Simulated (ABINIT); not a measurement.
# Beyond one shot: SnS2 (Berndtite-2T)

How far does self-consistency move the gap of SnS2 (Berndtite-2T)?

Main program and level: ABINIT 10.8.3; PBE and many-body steps on it, plane waves.

Report form: the programs' logs are mostly left out.

The database entry behind the starting cell differs from later determinations by our own check (c about 0.5 % short), so it need not match the best structure at ambient conditions.

## Step 1: Starting point

It takes space group P-3m1 (No. 164, trigonal). The conventional cell has a = 3.639 Å, b = 3.639 Å, c = 5.868 Å, α = 90.00°, β = 90.00°, γ = 120.00°. Sn has 6 S at 2.56 Å nearest. S has 3 Sn at 2.56 Å nearest. Farther neighbours and most contacts between anions are not listed.

The cell and positions come from the Crystallography Open Database and are kept as given unless a step says otherwise.

## Step 2: Empty states on the mesh, 3×3×2 mesh, 138 bands

This step: ABINIT 10.8.3; DFT, PBE, plane waves, norm-conserving pseudopotentials.

The sums over transitions need many empty states on a uniform mesh; this step solves for them.

The input, run.abi:

```
acell 3*1.0 Angstrom
rprim 
  3.639000000016 -0.000000000004 0.000000000000
  -1.819500000005 3.151466444388 0.000000000000
  0.000000000000 0.000000000000 5.868000000000
ntypat 2
znucl 50 16
natom 3
typat 1 2 2
xred 
  0.000000000000 0.000000000000 0.000000000000
  0.333333333333 0.666666666667 0.250000000000
  0.666666666667 0.333333333333 0.750000000000
pp_dirpath "pseudos"
pseudos "Sn.upf, S.upf"
ecut 38
ngkpt 3 3 2
nshiftk 1
shiftk 0 0 0
kptopt 1
chksymbreak 0
iscf -2
irdden 1
istwfk *1
nband 138
nbdbuf 12
tolwfr 1e-09
nstep 60
prtvol 0
indata_prefix "in"
outdata_prefix "out"
tmpdata_prefix "tmp"
```

Command:

```console
OMP_NUM_THREADS=1 mpirun -n 6 abinit run.abi > log
```

Wall time 23 s (6 MPI ranks of AMD EPYC 7B13 (Zen 3), shared host); peak memory 0.55 GiB.

Numbers from this step:

```
gap                                                           : 1.903 eV
k of the valence top                                          : 0, 0, 0
k of the conduction bottom                                    : 0.3333, 0, 0.5
least direct gap                                              : 1.967 eV
k points computed                                             : 6
lowest point of the top converged band, above the valence top : 70.2979 eV
```

On this mesh the gap is 1.903 eV.

The density comes from a self-consistent run that is not shown.

## Step 3: Screening, 3×3×2 mesh, 126 bands, screening to 136.1 eV

The RPA dielectric matrix is built and inverted for each q.

This step: RPA screening on PBE, plane waves, norm-conserving pseudopotentials.

run.abi, as its differences from that of step 2:

```diff
@@ -21,10 +21,11 @@
 chksymbreak 0
-iscf -2
-irdden 1
 istwfk *1
-nband 138
-nbdbuf 12
-tolwfr 1e-09
-nstep 60
-prtvol 0
+occopt 1
+irdwfk 1
+optdriver 3
+nband 126
+ecuteps 5
+inclvkb 2
+awtr 1
+symchi 1
 indata_prefix "in"
```

Command:

```console
OMP_NUM_THREADS=1 mpirun -n 8 abinit run.abi > log
```

Wall time 12 s (8 MPI ranks); peak memory 1.4 GiB; 91 s of CPU time.

Numbers from this step:

| Quantity | Value |
| --- | --- |
| ε∞ with local fields, on this mesh, along the program's q direction | 11.03 |
| the same without local fields | 12.84 |
| plasma frequency | 26.39 eV |
| plane waves in the screening matrix | 245 |

Local fields lower ε∞ by 14 %. On a Γ-centred mesh this coarse the value itself is usually too large, while a short band sum pulls it down.

## Step 4: G0W0

The self-energy is evaluated for the states that the input lists, and the levels follow from it, in one-shot runs by the linearised quasiparticle equation.

This step: G0W0 on PBE, plane waves, norm-conserving pseudopotentials.

run.abi, as its differences from that of step 3:

```diff
@@ -24,8 +24,17 @@
 irdwfk 1
-optdriver 3
+optdriver 4
 nband 126
+gwcalctyp 0
+ecutsigx 38
+symsigma 1
+nkptgw 2
+kptgw 
+  0.0000000000 0.0000000000 0.0000000000
+  0.3333333333 0.0000000000 0.5000000000
+bdgw 
+  15 19
+  16 19
 ecuteps 5
-inclvkb 2
-awtr 1
-symchi 1
+irdscr 1
+ppmodel 1
 indata_prefix "in"
```

The job ended after 7.1 s (8 MPI ranks; peak memory 1.2 GiB; 55 s of CPU time).

Numbers from this step:

* G0W0 gap on the points computed: 2.796 eV
* starting gap on the mesh: 1.903 eV
* k of the valence top: 0, 0, 0
* k of the conduction bottom: 0.3333, 0, 0.5
* Z at the valence top: 0.772
* Z at the conduction bottom: 0.796
* least direct G0W0 gap on the computed points: 2.882 eV

The gap on the mesh goes from 1.90 eV to 2.80 eV, a correction of +0.89 eV.

## Step 5: Self-consistent COHSEX, cycle 1

This step: self-consistent COHSEX on PBE, plane waves, norm-conserving pseudopotentials.

run.abi, as its differences from that of step 4:

```diff
@@ -26,15 +26,23 @@
 nband 126
-gwcalctyp 0
+gwcalctyp 27
 ecutsigx 38
-symsigma 1
-nkptgw 2
+symsigma 0
+nkptgw 6
 kptgw 
   0.0000000000 0.0000000000 0.0000000000
+  0.3333333333 0.0000000000 0.0000000000
+  0.3333333333 0.3333333333 0.0000000000
+  0.0000000000 0.0000000000 0.5000000000
   0.3333333333 0.0000000000 0.5000000000
+  0.3333333333 0.3333333333 0.5000000000
 bdgw 
-  15 19
-  16 19
+  12 31
+  12 31
+  12 31
+  12 31
+  12 31
+  12 31
 ecuteps 5
 irdscr 1
-ppmodel 1
+rhoqpmix 0.3
 indata_prefix "in"
```

Wall time 15 s (8 MPI ranks); peak memory 2.5 GiB; 2 min of CPU time.

This step gave:

| Quantity | Value |
| --- | --- |
| quasiparticle gap on the mesh | 3.407 eV |
| gap of the density functional on the mesh | 1.903 eV |
| k of the valence top | 0, 0, 0 |
| k of the conduction bottom | 0.3333, 0, 0.5 |
| Z at the valence top | 1 |
| Z at the conduction bottom | 1 |
| least direct quasiparticle gap on the computed points | 3.465 eV |

Against G0W0 in ABINIT (3×3×2 mesh, 126 bands, screening to 136.1 eV, Godby-Needs plasmon pole), the gap moves by +0.611 eV.

## Step 6: Screening, 3×3×2 mesh, 126 bands, screening to 136.1 eV

This step: RPA screening on PBE, plane waves, norm-conserving pseudopotentials.

The input, run.abi:

```
acell 3*1.0 Angstrom
rprim 
  3.639000000016 -0.000000000004 0.000000000000
  -1.819500000005 3.151466444388 0.000000000000
  0.000000000000 0.000000000000 5.868000000000
ntypat 2
znucl 50 16
natom 3
typat 1 2 2
xred 
  0.000000000000 0.000000000000 0.000000000000
  0.333333333333 0.666666666667 0.250000000000
  0.666666666667 0.333333333333 0.750000000000
pp_dirpath "pseudos"
pseudos "Sn.upf, S.upf"
ecut 38
ngkpt 3 3 2
nshiftk 1
shiftk 0 0 0
kptopt 1
chksymbreak 0
istwfk *1
occopt 1
irdwfk 1
optdriver 3
nband 126
ecuteps 5
inclvkb 2
awtr 1
symchi 1
gwcalctyp 27
nfreqre 1
nfreqim 0
mbpt_sciss 1.526 eV
nqptdm 1
qptdm 
  0 0 0
indata_prefix "in"
outdata_prefix "out"
tmpdata_prefix "tmp"
```

The job ended after 6 s (8 MPI ranks; peak memory 0.96 GiB; 46 s of CPU time).

Numbers from this step:

- ε∞ with local fields, on this mesh, along the program's q direction: 8.444
- the same without local fields: 9.646
- plasma frequency: 26.39 eV
- plane waves in the screening matrix: 245

This screening uses the functional's bands under a rigid shift, the mean opening of the cycle before.

## Step 7: Screening, 3×3×2 mesh, 126 bands, screening to 136.1 eV

This step: RPA screening on PBE from quasiparticle energies and orbitals, plane waves, norm-conserving pseudopotentials.

run.abi, as its differences from that of step 6:

```diff
@@ -33,6 +33,10 @@
 nfreqim 0
-mbpt_sciss 1.526 eV
-nqptdm 1
+irdqps 1
+nqptdm 5
 qptdm 
-  0 0 0
+  0.3333333333 0.0000000000 0.0000000000
+  0.3333333333 0.3333333333 0.0000000000
+  0.0000000000 0.0000000000 0.5000000000
+  0.3333333333 0.0000000000 0.5000000000
+  0.3333333333 0.3333333333 0.5000000000
 indata_prefix "in"
```

The input, mrgscr.stdin:

```
2
merged
q0_SCR
out_SCR
1
```

Command:

```console
OMP_NUM_THREADS=1 mpirun -n 8 abinit run.abi > log; mrgscr < mrgscr.stdin
```

Elapsed: 8.1 s, on 8 MPI ranks; peak memory 1.3 GiB.

Numbers from this step:

```yaml
plasma_frequency: 26.39 eV
plane_waves_in_the_screening_matrix: 245
```

This screening reads the quasiparticle levels of the cycle before.

## Step 8: Self-consistent COHSEX, cycle 2

The corrected levels of the last cycle go back in.

This step: self-consistent COHSEX on PBE, plane waves, norm-conserving pseudopotentials.

run.abi, as its differences from that of step 7:

```diff
@@ -24,14 +24,10 @@
 irdwfk 1
-optdriver 3
+optdriver 4
 nband 126
-ecuteps 5
-inclvkb 2
-awtr 1
-symchi 1
 gwcalctyp 27
-nfreqre 1
-nfreqim 0
-irdqps 1
-nqptdm 5
-qptdm 
+ecutsigx 38
+symsigma 0
+nkptgw 6
+kptgw 
+  0.0000000000 0.0000000000 0.0000000000
   0.3333333333 0.0000000000 0.0000000000
@@ -41,2 +37,13 @@
   0.3333333333 0.3333333333 0.5000000000
+bdgw 
+  12 31
+  12 31
+  12 31
+  12 31
+  12 31
+  12 31
+ecuteps 5
+irdscr 1
+irdqps 1
+rhoqpmix 0.3
 indata_prefix "in"
```

Command:

```console
OMP_NUM_THREADS=1 mpirun -n 8 abinit run.abi > log
```

Wall time 15 s (8 MPI ranks); peak memory 2.5 GiB; 2 min of CPU time.

Numbers from this step:

```yaml
quasiparticle_gap_on_the_mesh: 3.706 eV
gap_of_the_density_functional_on_the_mesh: 1.903 eV
k_of_the_valence_top: 0, 0, 0
k_of_the_conduction_bottom: 0.3333, 0, 0.5
least_direct_quasiparticle_gap_on_the_computed_points: 3.772 eV
```

Against the cycle before, the gap moves by +0.299 eV.

## Step 9: Screening, 3×3×2 mesh, 126 bands, screening to 136.1 eV

This step: RPA screening on PBE, plane waves, norm-conserving pseudopotentials.

The input, run.abi:

```
acell 3*1.0 Angstrom
rprim 
  3.639000000016 -0.000000000004 0.000000000000
  -1.819500000005 3.151466444388 0.000000000000
  0.000000000000 0.000000000000 5.868000000000
ntypat 2
znucl 50 16
natom 3
typat 1 2 2
xred 
  0.000000000000 0.000000000000 0.000000000000
  0.333333333333 0.666666666667 0.250000000000
  0.666666666667 0.333333333333 0.750000000000
pp_dirpath "pseudos"
pseudos "Sn.upf, S.upf"
ecut 38
ngkpt 3 3 2
nshiftk 1
shiftk 0 0 0
kptopt 1
chksymbreak 0
istwfk *1
occopt 1
irdwfk 1
optdriver 3
nband 126
ecuteps 5
inclvkb 2
awtr 1
symchi 1
gwcalctyp 27
nfreqre 1
nfreqim 0
mbpt_sciss 1.824 eV
nqptdm 1
qptdm 
  0 0 0
indata_prefix "in"
outdata_prefix "out"
tmpdata_prefix "tmp"
```

The job ended after 6 s (8 MPI ranks; peak memory 0.96 GiB).

This step gave:

```
ε∞ with local fields, on this mesh, along the program's q direction : 8.105
the same without local fields                                       : 9.231
plasma frequency                                                    : 26.39 eV
plane waves in the screening matrix                                 : 245
```

This screening uses the functional's bands under a rigid shift, the mean opening of the cycle before.

## Step 10: Screening, 3×3×2 mesh, 126 bands, screening to 136.1 eV

This step: RPA screening on PBE from quasiparticle energies and orbitals, plane waves, norm-conserving pseudopotentials.

run.abi, as its differences from that of step 9:

```diff
@@ -33,6 +33,10 @@
 nfreqim 0
-mbpt_sciss 1.824 eV
-nqptdm 1
+irdqps 1
+nqptdm 5
 qptdm 
-  0 0 0
+  0.3333333333 0.0000000000 0.0000000000
+  0.3333333333 0.3333333333 0.0000000000
+  0.0000000000 0.0000000000 0.5000000000
+  0.3333333333 0.0000000000 0.5000000000
+  0.3333333333 0.3333333333 0.5000000000
 indata_prefix "in"
```

mrgscr.stdin is that of step 7.

Command:

```console
OMP_NUM_THREADS=1 mpirun -n 8 abinit run.abi > log; mrgscr < mrgscr.stdin
```

Run time: 8.2 s. Hardware: 8 MPI ranks; peak memory 1.3 GiB.

This step gave:

| Property | Result |
| --- | --- |
| plasma frequency | 26.39 eV |
| plane waves in the screening matrix | 245 |

This screening reads the quasiparticle levels of the cycle before.

## Step 11: Self-consistent COHSEX, cycle 3

This step: self-consistent COHSEX on PBE, plane waves, norm-conserving pseudopotentials.

run.abi, as its differences from that of step 10:

```diff
@@ -24,14 +24,10 @@
 irdwfk 1
-optdriver 3
+optdriver 4
 nband 126
-ecuteps 5
-inclvkb 2
-awtr 1
-symchi 1
 gwcalctyp 27
-nfreqre 1
-nfreqim 0
-irdqps 1
-nqptdm 5
-qptdm 
+ecutsigx 38
+symsigma 0
+nkptgw 6
+kptgw 
+  0.0000000000 0.0000000000 0.0000000000
   0.3333333333 0.0000000000 0.0000000000
@@ -41,2 +37,13 @@
   0.3333333333 0.3333333333 0.5000000000
+bdgw 
+  12 31
+  12 31
+  12 31
+  12 31
+  12 31
+  12 31
+ecuteps 5
+irdscr 1
+irdqps 1
+rhoqpmix 0.3
 indata_prefix "in"
```

Command:

```console
OMP_NUM_THREADS=1 mpirun -n 8 abinit run.abi > log
```

Wall time 15 s (8 MPI ranks); peak memory 2.5 GiB.

Numbers from this step:

```yaml
quasiparticle_gap_on_the_mesh: 3.711 eV
gap_of_the_density_functional_on_the_mesh: 1.903 eV
k_of_the_valence_top: 0, 0, 0
k_of_the_conduction_bottom: 0.3333, 0, 0.5
least_direct_quasiparticle_gap_on_the_computed_points: 3.783 eV
```

Against the cycle before, the gap moves by +0.005 eV.

## Step 12: Screening, 3×3×2 mesh, 126 bands, screening to 136.1 eV

This step: RPA screening on PBE, plane waves, norm-conserving pseudopotentials.

The input, run.abi:

```
acell 3*1.0 Angstrom
rprim 
  3.639000000016 -0.000000000004 0.000000000000
  -1.819500000005 3.151466444388 0.000000000000
  0.000000000000 0.000000000000 5.868000000000
ntypat 2
znucl 50 16
natom 3
typat 1 2 2
xred 
  0.000000000000 0.000000000000 0.000000000000
  0.333333333333 0.666666666667 0.250000000000
  0.666666666667 0.333333333333 0.750000000000
pp_dirpath "pseudos"
pseudos "Sn.upf, S.upf"
ecut 38
ngkpt 3 3 2
nshiftk 1
shiftk 0 0 0
kptopt 1
chksymbreak 0
istwfk *1
occopt 1
irdwfk 1
optdriver 3
nband 126
ecuteps 5
inclvkb 2
awtr 1
symchi 1
gwcalctyp 27
nfreqre 1
nfreqim 0
mbpt_sciss 1.835 eV
nqptdm 1
qptdm 
  0 0 0
indata_prefix "in"
outdata_prefix "out"
tmpdata_prefix "tmp"
```

The job ended after 6.1 s (8 MPI ranks; peak memory 0.96 GiB).

Numbers from this step:

- ε∞ with local fields, on this mesh, along the program's q direction: 8.093
- the same without local fields: 9.216
- plasma frequency: 26.39 eV
- plane waves in the screening matrix: 245

This screening uses the functional's bands under a rigid shift, the mean opening of the cycle before.

## Step 13: Screening, 3×3×2 mesh, 126 bands, screening to 136.1 eV

This step: RPA screening on PBE from quasiparticle energies and orbitals, plane waves, norm-conserving pseudopotentials.

run.abi, as its differences from that of step 12:

```diff
@@ -33,6 +33,10 @@
 nfreqim 0
-mbpt_sciss 1.835 eV
-nqptdm 1
+irdqps 1
+nqptdm 5
 qptdm 
-  0 0 0
+  0.3333333333 0.0000000000 0.0000000000
+  0.3333333333 0.3333333333 0.0000000000
+  0.0000000000 0.0000000000 0.5000000000
+  0.3333333333 0.0000000000 0.5000000000
+  0.3333333333 0.3333333333 0.5000000000
 indata_prefix "in"
```

mrgscr.stdin is that of step 10.

Command:

```console
OMP_NUM_THREADS=1 mpirun -n 8 abinit run.abi > log; mrgscr < mrgscr.stdin
```

It took 8.1 s on 8 MPI ranks; peak memory 1.3 GiB; 63 s of CPU time.

Numbers from this step:

* plasma frequency: 26.39 eV
* plane waves in the screening matrix: 245

This screening reads the quasiparticle levels of the cycle before.

## Step 14: Self-consistent COHSEX, cycle 4

This step: self-consistent COHSEX on PBE, plane waves, norm-conserving pseudopotentials.

run.abi, as its differences from that of step 13:

```diff
@@ -24,14 +24,10 @@
 irdwfk 1
-optdriver 3
+optdriver 4
 nband 126
-ecuteps 5
-inclvkb 2
-awtr 1
-symchi 1
 gwcalctyp 27
-nfreqre 1
-nfreqim 0
-irdqps 1
-nqptdm 5
-qptdm 
+ecutsigx 38
+symsigma 0
+nkptgw 6
+kptgw 
+  0.0000000000 0.0000000000 0.0000000000
   0.3333333333 0.0000000000 0.0000000000
@@ -41,2 +37,13 @@
   0.3333333333 0.3333333333 0.5000000000
+bdgw 
+  12 31
+  12 31
+  12 31
+  12 31
+  12 31
+  12 31
+ecuteps 5
+irdscr 1
+irdqps 1
+rhoqpmix 0.3
 indata_prefix "in"
```

Command:

```console
OMP_NUM_THREADS=1 mpirun -n 8 abinit run.abi > log
```

The job ended after 15 s (8 MPI ranks; peak memory 2.5 GiB).

This step gave:

| Item | Value |
| --- | --- |
| quasiparticle gap on the mesh | 3.675 eV |
| gap of the density functional on the mesh | 1.903 eV |
| k of the valence top | 0, 0, 0 |
| k of the conduction bottom | 0.3333, 0, 0.5 |
| least direct quasiparticle gap on the computed points | 3.757 eV |

Against the cycle before, the gap moves by −0.036 eV.

## Step 15: Screening, 3×3×2 mesh, 126 bands, screening to 136.1 eV

This step: RPA screening on PBE, plane waves, norm-conserving pseudopotentials.

The input, run.abi:

```
acell 3*1.0 Angstrom
rprim 
  3.639000000016 -0.000000000004 0.000000000000
  -1.819500000005 3.151466444388 0.000000000000
  0.000000000000 0.000000000000 5.868000000000
ntypat 2
znucl 50 16
natom 3
typat 1 2 2
xred 
  0.000000000000 0.000000000000 0.000000000000
  0.333333333333 0.666666666667 0.250000000000
  0.666666666667 0.333333333333 0.750000000000
pp_dirpath "pseudos"
pseudos "Sn.upf, S.upf"
ecut 38
ngkpt 3 3 2
nshiftk 1
shiftk 0 0 0
kptopt 1
chksymbreak 0
istwfk *1
occopt 1
irdwfk 1
optdriver 3
nband 126
ecuteps 5
inclvkb 2
awtr 1
symchi 1
gwcalctyp 27
nfreqre 1
nfreqim 0
mbpt_sciss 1.803 eV
nqptdm 1
qptdm 
  0 0 0
indata_prefix "in"
outdata_prefix "out"
tmpdata_prefix "tmp"
```

The job ended after 6 s (8 MPI ranks; peak memory 0.96 GiB).

Numbers from this step:

```yaml
eps_infinity_with_local_fields_on_this_mesh_along_the_program_s_q_direction: 8.128
the_same_without_local_fields: 9.259
plasma_frequency: 26.39 eV
plane_waves_in_the_screening_matrix: 245
```

This screening uses the functional's bands under a rigid shift, the mean opening of the cycle before.

## Step 16: Screening, 3×3×2 mesh, 126 bands, screening to 136.1 eV

This step: RPA screening on PBE from quasiparticle energies and orbitals, plane waves, norm-conserving pseudopotentials.

run.abi, as its differences from that of step 15:

```diff
@@ -33,6 +33,10 @@
 nfreqim 0
-mbpt_sciss 1.803 eV
-nqptdm 1
+irdqps 1
+nqptdm 5
 qptdm 
-  0 0 0
+  0.3333333333 0.0000000000 0.0000000000
+  0.3333333333 0.3333333333 0.0000000000
+  0.0000000000 0.0000000000 0.5000000000
+  0.3333333333 0.0000000000 0.5000000000
+  0.3333333333 0.3333333333 0.5000000000
 indata_prefix "in"
```

mrgscr.stdin is that of step 13.

Command:

```console
OMP_NUM_THREADS=1 mpirun -n 8 abinit run.abi > log; mrgscr < mrgscr.stdin
```

It took 7.9 s on 8 MPI ranks; peak memory 1.3 GiB.

This step gave:

```
plasma frequency                    : 26.39 eV
plane waves in the screening matrix : 245
```

This screening reads the quasiparticle levels of the cycle before.

## Step 17: Self-consistent COHSEX, cycle 5

This step: self-consistent COHSEX on PBE, plane waves, norm-conserving pseudopotentials.

run.abi, as its differences from that of step 16:

```diff
@@ -24,14 +24,10 @@
 irdwfk 1
-optdriver 3
+optdriver 4
 nband 126
-ecuteps 5
-inclvkb 2
-awtr 1
-symchi 1
 gwcalctyp 27
-nfreqre 1
-nfreqim 0
-irdqps 1
-nqptdm 5
-qptdm 
+ecutsigx 38
+symsigma 0
+nkptgw 6
+kptgw 
+  0.0000000000 0.0000000000 0.0000000000
   0.3333333333 0.0000000000 0.0000000000
@@ -41,2 +37,13 @@
   0.3333333333 0.3333333333 0.5000000000
+bdgw 
+  12 31
+  12 31
+  12 31
+  12 31
+  12 31
+  12 31
+ecuteps 5
+irdscr 1
+irdqps 1
+rhoqpmix 0.3
 indata_prefix "in"
```

Command:

```console
OMP_NUM_THREADS=1 mpirun -n 8 abinit run.abi > log
```

It took 15 s on 8 MPI ranks; peak memory 2.5 GiB; 2 min of CPU time.

This step gave:

```yaml
quasiparticle_gap_on_the_mesh: 3.648 eV
gap_of_the_density_functional_on_the_mesh: 1.903 eV
k_of_the_valence_top: 0, 0, 0
k_of_the_conduction_bottom: 0.3333, 0, 0.5
least_direct_quasiparticle_gap_on_the_computed_points: 3.739 eV
```

Against the cycle before, the gap moves by −0.027 eV.

## Step 18: Screening, 3×3×2 mesh, 126 bands, screening to 136.1 eV

This step: RPA screening on PBE, plane waves, norm-conserving pseudopotentials.

The input, run.abi:

```
acell 3*1.0 Angstrom
rprim 
  3.639000000016 -0.000000000004 0.000000000000
  -1.819500000005 3.151466444388 0.000000000000
  0.000000000000 0.000000000000 5.868000000000
ntypat 2
znucl 50 16
natom 3
typat 1 2 2
xred 
  0.000000000000 0.000000000000 0.000000000000
  0.333333333333 0.666666666667 0.250000000000
  0.666666666667 0.333333333333 0.750000000000
pp_dirpath "pseudos"
pseudos "Sn.upf, S.upf"
ecut 38
ngkpt 3 3 2
nshiftk 1
shiftk 0 0 0
kptopt 1
chksymbreak 0
istwfk *1
occopt 1
irdwfk 1
optdriver 3
nband 126
ecuteps 5
inclvkb 2
awtr 1
symchi 1
gwcalctyp 27
nfreqre 1
nfreqim 0
mbpt_sciss 1.781 eV
nqptdm 1
qptdm 
  0 0 0
indata_prefix "in"
outdata_prefix "out"
tmpdata_prefix "tmp"
```

Wall time 6.1 s (8 MPI ranks); peak memory 0.96 GiB.

This step gave:

```
ε∞ with local fields, on this mesh, along the program's q direction : 8.152
the same without local fields                                       : 9.288
plasma frequency                                                    : 26.39 eV
plane waves in the screening matrix                                 : 245
```

This screening uses the functional's bands under a rigid shift, the mean opening of the cycle before.

[end of part 1 of 2]

[Paths, hosts, dates, memory and timing lines, banners, echoed tables and standing remarks are left out of the program output.]

[Logs are printed without paths, hosts, clocks, repeated set-up lines and the standing remarks that a program may print on its own settings, such as how far it seeks lower states.]

[Runs of the session that timed out or met a known fault of the program may be left out.]

[Hosts, paths, dates, database ids (printed as entryN), source tags and the programs' standing remarks are cut or masked in the printed files.]

[G0W0 gaps are taken among the corrected bands and points alone; a level outside them can change the order at an edge.]

[Where the unnamed code stands beside ABINIT at settings called matched, ABINIT's density can come from a denser mesh and the files from another edition; pairs whose starting gaps differed by over 0.03 eV were left out, so agreement reads better than it is.]
